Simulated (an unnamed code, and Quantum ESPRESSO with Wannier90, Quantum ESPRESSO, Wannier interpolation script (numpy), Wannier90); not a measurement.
**LiPd in the unnamed code and in Quantum ESPRESSO with Wannier90**

The same cell of LiPd goes through two programs. Which numbers are robust?

Main program and level: unnamed code, and Quantum ESPRESSO with Wannier90; PBE, plane waves, spinors with spin–orbit coupling; Wannier interpolation.

This is a report of a sequence of runs, with most program output left out.

In doubt: a PseudoDojo file used here is known to give poor structures and forces (steps 5, 6, 7, 9), which bears on pressures, cells, forces and phonons.

### Step 1. The structure

It takes space group Pm-3m (No. 221, cubic). The conventional cell has a = 2.977 Å, b = 2.977 Å, c = 2.977 Å, α = 90.00°, β = 90.00°, γ = 90.00°. Li has 8 Pd at 2.58 Å nearest. Pd has 8 Li at 2.58 Å nearest. Farther neighbours are not listed.

The cell is taken from the Crystallography Open Database. 

### Step 2. Self-consistent run, the unnamed code

Without spin–orbit coupling the spin Hall conductivity of a non-magnetic crystal vanishes, so the run uses two-component states. It also sets the energy scale for the windows of the Wannier step. A path through the zone is solved too, as a test for the model.

Input file input.yaml:

```yaml
crystal:
  lattice:
    - [2.977, 0.0, 0.0]
    - [0.0, 2.977, 0.0]
    - [0.0, 0.0, 2.977]
  atoms:
    - { symbol: Li, position: [0.0, 0.0, 0.0] }
    - { symbol: Pd, position: [0.5, 0.5, 0.5] }
kpoints:
  mp_grid: { grid: [7, 7, 7] }
  band_path:
    path:
      - [0.0, 0.0, 0.0]
      - [0.0, 0.5, 0.0]
      - [0.5, 0.5, 0.0]
      - [0.0, 0.0, 0.0]
      - [0.5, 0.5, 0.5]
      - [0.0, 0.5, 0.0]
    npoints: 15
scf:
  occupations: { method: fermi_dirac, width: 0.05 }
  n_extra_bands: 17
  max_iter: 120
hamiltonian:
  xc: pbe
  pseudopotentials: { kind: nc_fr }
magnetization:
  noncollinear: true
  spin_orbit: true
basis:
  ecutwfc: 890.0
output:
  write_bands: true
  eigenvalues: true
checkpoint:
  write: ck
```

The run is started by

```bash
dft run input.yaml --threads 2 --pin off --max-ram 6144MiB --backend cpu --events-out ev --progress --plain --runs-dir out
```

Wall time 14 s (2 threads of Arm Neoverse V2, shared host); peak memory 0.42 GiB; 27 s of CPU time.

This step gave:

```
Fermi energy : 11.93 eV
```

The run, held to time reversal, converged; its Fermi energy lies at 11.93 eV on this program's zero.

The cutoff lies under the one recommended for these potentials, to save time; total energies need not be converged at it.

### Step 3. Wannier functions

The dense sums are done on a tight-binding model made from this coarse mesh. The frozen window covers the Fermi energy, where the model has to be best; the outer window reaches high to give the trial orbitals states to project on.

Trial orbitals: Li 2s, Li 2p, Pd 5s, Pd 5p and Pd 4d (26 spinor functions). The windows are counted from the Fermi energy of the run before: outer to 44.6 eV above it, frozen to 3.0 eV.

input.yaml, the sections that differ from step 2:

```yaml
kpoints:
  mp_grid: { grid: [7, 7, 7] }
checkpoint:
  read: ck
  post_process_only: true
output:
  wannier:
    kmesh: [5, 5, 5]
    projections:
      - { species: Li, l: s, shell: 2 }
      - { species: Li, l: p, shell: 2 }
      - { species: Pd, l: s, shell: 5 }
      - { species: Pd, l: p, shell: 5 }
      - { species: Pd, l: d, shell: 4 }
    seedname: w
    disentanglement:
      window: [6.45, 56.49]
      frozen_window: [6.45, 14.93]
      conv_tol: 1.0e-07
      mix: 1.0
    minimise: true
    conv_tol: 1.0e-05
    max_iter: 1500
    write_tb: true
# crystal, scf, hamiltonian, magnetization, basis: as in step 2
```

Run time: 32 s. Hardware: 2 threads; peak memory 0.93 GiB.

This step gave:

| Item | Value |
| --- | --- |
| gauge-invariant spread | 18.32 Å² |
| total spread | 23.42 Å² |
| line searches of the spread | 32 |
| subspace iterations | 65 |
| mean miss of frozen states between mesh points | 0.008059 eV |

The run warns that some states missed the solver's threshold; the test on the path below shows whether that reached the model.

### Step 4. Berry-phase sums

Now the model is summed over the zone. Several meshes show the convergence; the finer ones use the symmetry of the state to skip equivalent points.

A script picks the subspace from the projections, lowers the spread by a short descent, and takes spin and orbital operators from the orthonormalised projections. Pairs of states closer than 0.02 eV are damped in the spin and orbital sums (the key broadening serves the optics alone). Meshes are rounded to multiples of the Wannier mesh, and the results are averaged over the point group, which imposes its zeros and equalities. The tops of the windows are set anew from the energies on the Wannier mesh. 

Input file berry.in:

```
seed = w
model = projections
fermi_energy = 11.92625
temperature = 300
threads = 2
electrons = 11
meshes = 35 35 35  70 70 70  105 105 105
reduce_mesh = true
outer_window = 6.45 53.43
frozen_window = 6.45 14.93
subspace_iterations = 15
spread_steps = 150
start = atomic
broadening = 0.1
bands_file = bands.tsv
path = 0 0 0  0 0.5 0  0.5 0.5 0  0 0 0  0.5 0.5 0.5  0 0.5 0
check_window = 1.5
```

The run is started by

```bash
python berry.py berry.in
```

Elapsed: 64 s, on 2 threads; peak memory 0.38 GiB; 2 min of CPU time.

Counting electrons on the dense mesh moves the Fermi energy by -76 meV from the typed one; the mesh and smearing of the self-consistent run and the miss of the model all enter. All sums of the script use the moved value.

The model follows the run's bands within 1.5 eV of the Fermi energy to 28 meV r.m.s. and 96 meV at worst, inside the 50 and 400 meV that were set as limits.

On the meshes from coarse to fine the spin Hall component z:xy at 300 K reads 128, 127 and 127 (hbar/e) S/cm. The last step changes it by under 1 %, so at the Fermi energy the sum has settled for this model.

T = 300 K, mesh [105, 105, 105]. The spin Hall conductivity, z:xy = x:yz = y:zx by shift of the Fermi energy, zero at the neutral filling:

| shift of the Fermi energy (eV) | spin Hall conductivity, z:xy = x:yz = y:zx ((hbar/e) S/cm) |
| --- | --- |
| -1.50 | 767 |
| -1.40 | 1080 |
| -1.30 | 966 |
| -1.20 | 613 |
| -1.10 | 390 |
| -1.00 | 343 |
| -0.90 | 345 |
| -0.80 | 313 |
| -0.65 | 188 |
| -0.55 | 144 |
| -0.45 | 127 |
| -0.35 | 117 |
| -0.25 | 112 |
| -0.15 | 113 |
| -0.05 | 122 |
| 0.00 | 127 |
| 0.05 | 128 |
| 0.15 | 122 |
| 0.25 | 116 |
| 0.35 | 111 |
| 0.45 | 106 |
| 0.55 | 102 |
| 0.65 | 98.5 |
| 0.80 | 93.2 |
| 0.90 | 89.6 |
| 1.00 | 85.5 |
| 1.10 | 79.7 |
| 1.20 | 69 |
| 1.30 | 42.3 |
| 1.40 | -1 |
| 1.50 | 0.6 |

### Step 5. SCF on spinors, Quantum ESPRESSO

The second program starts from the same cell.

Input file scf.in:

```
&control
  calculation = 'scf', prefix = 'w', outdir = './tmp', pseudo_dir = './pseudo'
/
&system
  ibrav = 0, nat = 2, ntyp = 2
  ecutwfc = 70
  occupations = 'smearing', smearing = 'fd', degauss = 0.003675
  nbnd = 39
  noncolin = .true., lspinorb = .true.
/
&electrons
  conv_thr = 1e-09, mixing_beta = 0.2, mixing_mode = 'plain', electron_maxstep = 100
/
CELL_PARAMETERS angstrom
 2.97700000 0.00000000 0.00000000
 0.00000000 2.97700000 0.00000000
 0.00000000 0.00000000 2.97700000
ATOMIC_SPECIES
 Li 1.0 Li.upf
 Pd 1.0 Pd.upf
ATOMIC_POSITIONS crystal
 Li 0.00000000 0.00000000 0.00000000
 Pd 0.50000000 0.50000000 0.50000000
K_POINTS automatic
 5 5 5 0 0 0
```

The run is started by

```bash
OMP_NUM_THREADS=1 mpirun -n 2 pw.x -nk 2 -in scf.in > scf.out
```

Read from the output:

```yaml
fermi_energy: 11.89 eV
```

The run, held to time reversal, converged; its Fermi energy lies at 11.89 eV on this program's zero.

### Step 6. Non-self-consistent run

This interface needs every point of a uniform mesh, without symmetry, and many empty states for the outer window.

Input file nscf.in:

```
&control
  calculation = 'nscf', prefix = 'w', outdir = './tmp', pseudo_dir = './pseudo', verbosity = 'low'
/
&system
  ibrav = 0, nat = 2, ntyp = 2
  ecutwfc = 70
  occupations = 'smearing', smearing = 'fd', degauss = 0.003675
  nbnd = 64
  noncolin = .true., lspinorb = .true.
  nosym = .true., noinv = .true.
/
&electrons
  conv_thr = 1e-09, mixing_beta = 0.2, mixing_mode = 'plain', electron_maxstep = 100, diago_full_acc = .true.
/
CELL_PARAMETERS angstrom
 2.97700000 0.00000000 0.00000000
 0.00000000 2.97700000 0.00000000
 0.00000000 0.00000000 2.97700000
ATOMIC_SPECIES
 Li 1.0 Li.upf
 Pd 1.0 Pd.upf
ATOMIC_POSITIONS crystal
 Li 0.00000000 0.00000000 0.00000000
 Pd 0.50000000 0.50000000 0.50000000
K_POINTS crystal
125
 0.0000000000 0.0000000000 0.0000000000 0.00800000
 0.0000000000 0.0000000000 0.2000000000 0.00800000
 0.0000000000 0.0000000000 0.4000000000 0.00800000
 ... (the rest of the uniform mesh)
```

The run is started by

```bash
OMP_NUM_THREADS=1 mpirun -n 2 pw.x -nk 2 -in nscf.in > nscf.out
```

### Step 7. The interface to Wannier90

Overlaps between neighbouring points give spreads and the position operator; the spin matrices serve the spin current.

Input file pw2wan.in:

```
&inputpp
  outdir = './tmp', prefix = 'w', seedname = 'w'
  write_mmn = .true., write_amn = .true., write_spn = .true., spn_formatted = .true.
/
```

The run is started by

```bash
OMP_NUM_THREADS=1 mpirun -n 2 pw2wannier90.x -in pw2wan.in > pw2wannier90.out
```

### Step 8. Wannier90

The subspace is chosen for smoothness across the zone with the frozen states kept; with no localisation steps the functions are the projections of the trial orbitals on that subspace.

Input file w.win:

```
num_wann = 26
num_bands = 54
exclude_bands = 1-10
dis_win_max = 51.95
dis_froz_max = 14.89
dis_num_iter = 100
dis_conv_tol = 1e-7
dis_mix_ratio = 0.8
num_iter = 0
conv_tol = 1e-6
conv_window = 4
num_print_cycles = 50
guiding_centres = true
spinors = true
spn_formatted = true
write_u_matrices = true
begin projections
f=0.000000,0.000000,0.000000:s;p
f=0.500000,0.500000,0.500000:s;p;d
end projections
begin unit_cell_cart
ang
 2.97700000 0.00000000 0.00000000
 0.00000000 2.97700000 0.00000000
 0.00000000 0.00000000 2.97700000
end unit_cell_cart
begin atoms_frac
Li 0.00000000 0.00000000 0.00000000
Pd 0.50000000 0.50000000 0.50000000
end atoms_frac
mp_grid = 5 5 5
begin kpoints
 0.0000000000 0.0000000000 0.0000000000
 0.0000000000 0.0000000000 0.2000000000
 0.0000000000 0.0000000000 0.4000000000
 ... (the rest of the uniform mesh)
end kpoints
```

The run is started by

```bash
OMP_NUM_THREADS=1 mpirun -n 2 wannier90.x w > wannier90.out
```

Wannier90's subspace iteration was stopped at its cap, which is common practice; the check of the interpolation is the first test of the model.

Numbers from this step:

```yaml
gauge_invariant_spread: 19.40 Å²
diagonal_spread: 5.06e-5 Å²
off_diagonal_spread: 13.66 Å²
total_spread: 33.05 Å²
```

Interpolated by postw90 (geninterp) along a path through the zone, the model misses the run's bands near the Fermi energy by 12 meV r.m.s. (71 meV at most).

### Step 9. Sums over the zone

The same sums are made on Wannier90's model.

A script takes Wannier90's subspace and gauge as they are, with no iterations of its own, and reads the exact spin matrices. Pairs of states closer than 0.02 eV are damped in the spin and orbital sums (the key broadening serves the optics alone). Meshes are rounded to multiples of the Wannier mesh, and the results are averaged over the point group, which imposes its zeros and equalities. 

Input file berry.in:

```
seed = w
model = wannier90
reduce_mesh = true
fermi_energy = 11.88779
temperature = 300
threads = 2
electrons = 11
meshes = 35 35 35  70 70 70  105 105 105
outer_window = 6.39 51.95
frozen_window = 6.39 14.89
broadening = 0.05
```

The run is started by

```bash
python berry.py berry.in
```

Elapsed: 61 s, on 2 threads; peak memory 0.4 GiB.

Counting electrons on the dense mesh moves the Fermi energy by -31 meV from the typed one; the mesh and smearing of the self-consistent run and the miss of the model all enter. All sums of the script use the moved value.

The model follows the run's bands within 1.5 eV of the Fermi energy to 12 meV r.m.s. and 71 meV at worst, inside the 50 and 400 meV that were set as limits.

On the meshes from coarse to fine the spin Hall component z:xy at 300 K reads 123, 122 and 122 (hbar/e) S/cm. The last step changes it by under 1 %, so at the Fermi energy the sum has settled for this model.

### Step 10. Side by side

Potentials: norm-conserving in the unnamed code, norm-conserving in Quantum ESPRESSO (the same PseudoDojo files). Cutoffs 890 and 952.4 eV, self-consistent meshes 7×7×7 and 5×5×5, smearing 0.05 and 0.05 eV.

| quantity | unnamed code | Quantum ESPRESSO |
| --- | --- | --- |
| spin Hall conductivity ((hbar/e) S/cm) | 127 | 122 |
| miss along the path near the Fermi energy, r.m.s. (eV) | 0.02828 | 0.0119 |

The runs together, line z:xy. The spin Hall conductivity, z:xy by shift of the Fermi energy, zero at the neutral filling; values in (hbar/e) S/cm:

| shift of the Fermi energy (eV) | unnamed code | Quantum ESPRESSO |
| --- | --- | --- |
| -1.50 | 767 | 749 |
| -1.40 | 1080 | 1074 |
| -1.30 | 966 | 980 |
| -1.20 | 613 | 635 |
| -1.10 | 390 | 397 |
| -1.00 | 343 | 348 |
| -0.90 | 345 | 350 |
| -0.80 | 313 | 320 |
| -0.65 | 188 | 190 |
| -0.55 | 144 | 143 |
| -0.45 | 127 | 125 |
| -0.35 | 117 | 115 |
| -0.25 | 112 | 110 |
| -0.15 | 113 | 110 |
| -0.05 | 122 | 117 |
| 0.00 | 127 | 122 |
| 0.05 | 128 | 125 |
| 0.15 | 122 | 121 |
| 0.25 | 116 | 115 |
| 0.35 | 111 | 109 |
| 0.45 | 106 | 105 |
| 0.55 | 102 | 100 |
| 0.65 | 98.5 | 96 |
| 0.80 | 93.2 | 89.6 |
| 0.90 | 89.6 | 84.8 |
| 1.00 | 85.5 | 78.6 |
| 1.10 | 79.7 | 69 |
| 1.20 | 69 | 48.4 |
| 1.30 | 42.3 | -3.7 |
| 1.40 | -1 | -51.4 |
| 1.50 | 0.6 | -58.7 |

### Step 11. Size in conductance quanta

The volume an atom is 13.19 Å³, and its cube root, d = 2.36 Å, serves as a length scale. One conductance quantum over that length gives (e²/h)/d = 3.874×10⁻⁵ S / 2.36×10⁻⁸ cm = 1642 S/cm. The computed 122 (ħ/e) × S/cm is 0.07 of that. For a sample with a resistivity of 50 μΩ cm (σ = 2×10⁴ S/cm, a value assumed for the example) the spin Hall angle, θ = (2e/ħ) σ_s/σ, would be 2 × 122/20000 = 1.2 %; authors who leave out the factor 2 quote half of that.

### Step 12. What came out

| Item | Value |
| --- | --- |
| spin Hall conductivity, the unnamed code | 127 (hbar/e) S/cm |
| spin Hall conductivity, Quantum ESPRESSO | 122 (hbar/e) S/cm |

**Reading.** The spin Hall conductivities, 127 and 122, differ by 3.9 % of the larger. Over the scan the two curves (z:xy) lie furthest apart at a shift of 1.50 eV (0.6 against -58.7), which is 5.5 % of the larger curve's peak. Both models are summed by one script on like meshes, so this tests the states and the Wannier functions, not the sum. The spin operators differ too: projected for the unnamed code, exact for Quantum ESPRESSO. postw90, at 0 K, on coarse meshes and at the typed Fermi energy (+31 meV from the one used above), gives a spin Hall component z:xy of 103 on 20×20×20; sums at 0 K on such meshes scatter, so these are rough checks. Only the intrinsic part is computed; wherever there are carriers, scattering adds side-jump and skew parts of either sign.

[Logs and program files are shortened in this print: banners, set-up blocks, solver, clock and traceback lines can be left out without a mark of their own.]

[Logs are printed without paths, hosts, clocks, repeated set-up lines and the standing remarks that a program may print on its own settings, such as how far it seeks lower states.]

[Hosts, paths, dates, database ids (printed as entryN), source tags and the programs' standing remarks are cut or masked in the printed files.]

[Where a cell is said to come from a database of computed structures, the database is the Materials Project.]

[Lattice constants of own cells that a recipe calls measured were typed without a cited source.]

[This study's Quantum ESPRESSO runs used version 7.5.]
